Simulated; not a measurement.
# Zone-boundary phonon frequencies of palladium at X from its elastic constants

Elastic constants describe waves that are long compared with the distance between atoms. Most vibrations of a crystal have much shorter waves, and these matter for the heat capacity and for the scattering of electrons. For fcc palladium along [100], the question is whether the first kind of information yields the second, if each atomic plane is coupled only to its two neighbours. The first attempt below contains an error, which is found and corrected further on.

## Planes as a chain

In a wave travelling along [100], the phase depends only on the position along that axis, so every atomic plane moves rigidly. The fourfold axis separates the motion into one longitudinal wave and two transverse waves of equal frequency. Each is a linear chain with one mass M per plane.

Two approximations enter here: the forces are harmonic, and only neighbouring planes are coupled. Let K be the spring constant per atom between neighbouring planes, d their spacing and ξₙ the displacement of plane n. Newton's law reads

M d²ξₙ/dt² = K(ξₙ₊₁ − ξₙ) − K(ξₙ − ξₙ₋₁)

Inserting ξₙ = A exp[i(qnd − ωt)] and dividing by the common factor gives

−Mω² = K(e^{iqd} + e^{−iqd} − 2) = −2K(1 − cos qd)

Mω² = 4K sin²(qd/2)

The spring follows from a uniform strain ε. Each spring is stretched by εd and pulls with the force Kεd. With a volume v per atom, this force acts on the area v/d, so the stress is Kεd²/v. Since stress is Cε,

C = Kd²/v, or K = Cv/d²

For long waves the sine equals its argument, and

ω = v_s q, with v_s = d√(K/M) = √(Cv/M) = √(C/ρ)

where ρ = M/v is the density. The modulus C is C₁₁ for the longitudinal wave and C₄₄ for the transverse waves; C₁₂ does not enter along this direction.

| quantity | symbol | value | unit | origin |
| --- | --- | --- | --- | --- |
| elastic constant C₁₁, ions relaxed, 0 K | C_11 | 244.0 | GPa | computed [1] |
| elastic constant C₁₂, ions relaxed, 0 K | C_12 | 184.5 | GPa | computed [1] |
| elastic constant C₄₄, ions relaxed, 0 K | C_44 | 79.26 | GPa | computed [1] |
| cubic lattice constant | a | 3.8753 | Å | computed [1] |
| mass of Pd | M | 106.42 | u | tabulated atomic mass (natural abundance) |

[1] Computed: unnamed code, DFT PBEsol, scalar-relativistic, plane waves, PAW.

Constants: u = 1.6605×10⁻²⁷ kg; c = 2.9979×10⁸ m/s.

## First attempt, through the sound velocity

The plane spacing and the volume per atom are

d = a/2 = 3.8753 Å / 2 = 1.938 Å

v = a³/4 = (3.8753 Å)³ / 4 = 14.55 Å³

With 1 GPa = 10⁹ Pa and 1 Å³ = 10⁻³⁰ m³, the longitudinal sound velocity is

v_L = √(C₁₁v/M) = √[244.0×10⁹ × 14.55×10⁻³⁰ / (106.42 × 1.6605×10⁻²⁷)] = 4482 m/s

The point X lies at q = 2π/a = π/d. Putting this into ω = v_L q, and dividing by 2πc × 100 to obtain a wavenumber in cm⁻¹, gives

ν̃_L = 4482 × π/(1.938×10⁻¹⁰) / (2π × 2.9979×10⁸ × 100) = 385.7 cm⁻¹

## A frequency the chain cannot have

The squared sine never exceeds 1, so no wave on the chain can have a frequency above 2√(K/M). The longitudinal spring sets this ceiling:

K_L = C₁₁v/d² = 244.0×10⁹ × 14.55×10⁻³⁰ / (1.938×10⁻¹⁰)² = 94.52 N/m

2√(K_L/M) / (2πc × 100) = 2 × √[94.52 / (106.42 × 1.6605×10⁻²⁷)] / (2π × 2.9979×10⁸ × 100) = 245.6 cm⁻¹

The first result lies far above it. The ratio, 385.7/245.6 = 1.570, is π/2 within rounding, and this points to the fault: the long-wave law ω = v_s q was carried to the zone boundary. There the argument qd/2 is π/2, while its sine is only 1. The dispersion curve bends over on the way, and at X the group velocity is zero.

## The corrected frequencies

At q = π/d the chain gives

ω = 2√(K/M) = 2v_s/d

The longitudinal mode at X therefore sits exactly at the ceiling:

ν̃_L = 245.6 cm⁻¹

For the transverse modes C₄₄ takes the place of C₁₁:

K_T = C₄₄v/d² = 79.26×10⁹ × 14.55×10⁻³⁰ / (1.938×10⁻¹⁰)² = 30.71 N/m

ν̃_T = 2 × √[30.71 / (106.42 × 1.6605×10⁻²⁷)] / (2π × 2.9979×10⁸ × 100) = 140.0 cm⁻¹

## Against a full phonon calculation

The reference is a linear-response phonon calculation made directly at X, with the same functional as the elastic constants. The two equal frequencies belong to the transverse pair, the single one to the longitudinal mode.

All computed frequencies at X (computed: unnamed code, DFT PBEsol, scalar-relativistic, plane waves, PAW):

| mode | frequency (cm⁻¹) |
| --- | --- |
| 1 | 159.7 |
| 2 | 159.7 |
| 3 | 227.4 |

| quantity | by hand | reference | unit | hand value less reference |
| --- | --- | --- | --- | --- |
| longitudinal mode at X, against the phonon calculation at that wavevector | 245.6 | 227.4 (a) | cm⁻¹ | +18 (+8.0 %) |
| transverse mode at X, against the phonon calculation at that wavevector | 140.0 | 159.7 (a) | cm⁻¹ | −19.7 (−12.3 %) |

(a) Full calculation, as in [1].

The chain is 8.0 % too high for the longitudinal mode and 12.3 % too low for the transverse modes. Springs to more distant planes can produce both signs. Let Kₘ couple planes m spacings apart. Each such spring adds a term to the dispersion, and under strain it is stretched by mεd. Equating the elastic energy per atom, ½Cε²v, with ½ Σ Kₘ(mεd)² gives the second relation:

Mω² = 4 Σ Kₘ sin²(mqd/2)

Cv/d² = Σ m²Kₘ

At X the squared sine is 1 for odd m and 0 for even m. The elastic spring thus exceeds the one felt at X by

Cv/d² − Mω²/4 = 4K₂ + 8K₃ + 16K₄ + …

To account for the misses, this sum would have to be positive for the longitudinal mode and negative for the transverse modes. If K₂ alone were responsible, it would be roughly +4 % of K₁ in the first case and −6 % in the second. Weak springs suffice because strain counts the second plane four times and the mode at X does not count it at all.

The elastic constants and the phonons come from separate runs, so numerical differences have to be weighed too.

The runs behind the computed values (settings):

| task | program | k mesh | q mesh or supercell | cutoff | occupations | volume an atom (Å³) | gap on the mesh (eV) |
| --- | --- | --- | --- | --- | --- | --- | --- |
| elastic | unnamed code | 54×54×54 | none | 420 eV | methfessel-paxton 0.25 eV | 14.550 | none |
| phonons by linear response | unnamed code | 24×24×24 | 4×4×4 | 420 eV | methfessel-paxton 0.2 eV | 14.548 | none |

The volumes are practically equal. To remove the misses, C₁₁ would have to fall by about 14 % and C₄₄ to rise by about 30 %. A change of the second size is far more than differences in k mesh and smearing would usually bring; the first is less clear-cut.

The phonon calculation halfway between the zone centre and X separates the two cases, because there the second-plane spring counts fully and the nearest-plane spring by half. For the transverse modes it shows a negative K₂ of about 5 % of K₁, which accounts for most of the miss. For the longitudinal mode K₂ is positive but only about 1 % of K₁, which accounts for roughly a third. The rest of the longitudinal miss belongs to springs of still longer range, to numerical differences between the two runs, or to both.

## What limits the accuracy

Nearest-plane coupling thus places the modes of palladium at X at about 246 and 140 cm⁻¹, good to roughly a tenth against the full calculation. It also makes the gap between them too wide.

Among the inputs, the elastic constants set the limit. Since v/d² = a,

ω = 2√(Ca/M)

The frequency grows as the square root of the elastic constant. An error of 10 %, not unusual for a transition metal at this level of theory, shifts it by about 5 %. The lattice constant enters with the same power but is usually good to about 1 %, which means half a per cent in the frequency at fixed C. The uncertainty of the mass is negligible.

Wall times in the study that this comes from, which may hold more runs than are used here (PBEsol, Pd, 1 atom, cutoff 420 eV), all on 4 threads of Arm Neoverse V2, shared host:

| run | k-mesh | q-mesh | wall time |
| --- | --- | --- | --- |
| cell relaxation | 22×22×22 | – | 4.2 s |
| cell relaxation | 24×24×24 | – | 4.2 s |
| DFPT phonons | 24×24×24 | 4×4×4 | 5.4 min |
| cell relaxation | 54×54×54 | – | 42 s |
| elastic constants | 54×54×54 | – | 3.8 min |

[Starting structures of one or more of these runs were taken from the Crystallography Open Database.]
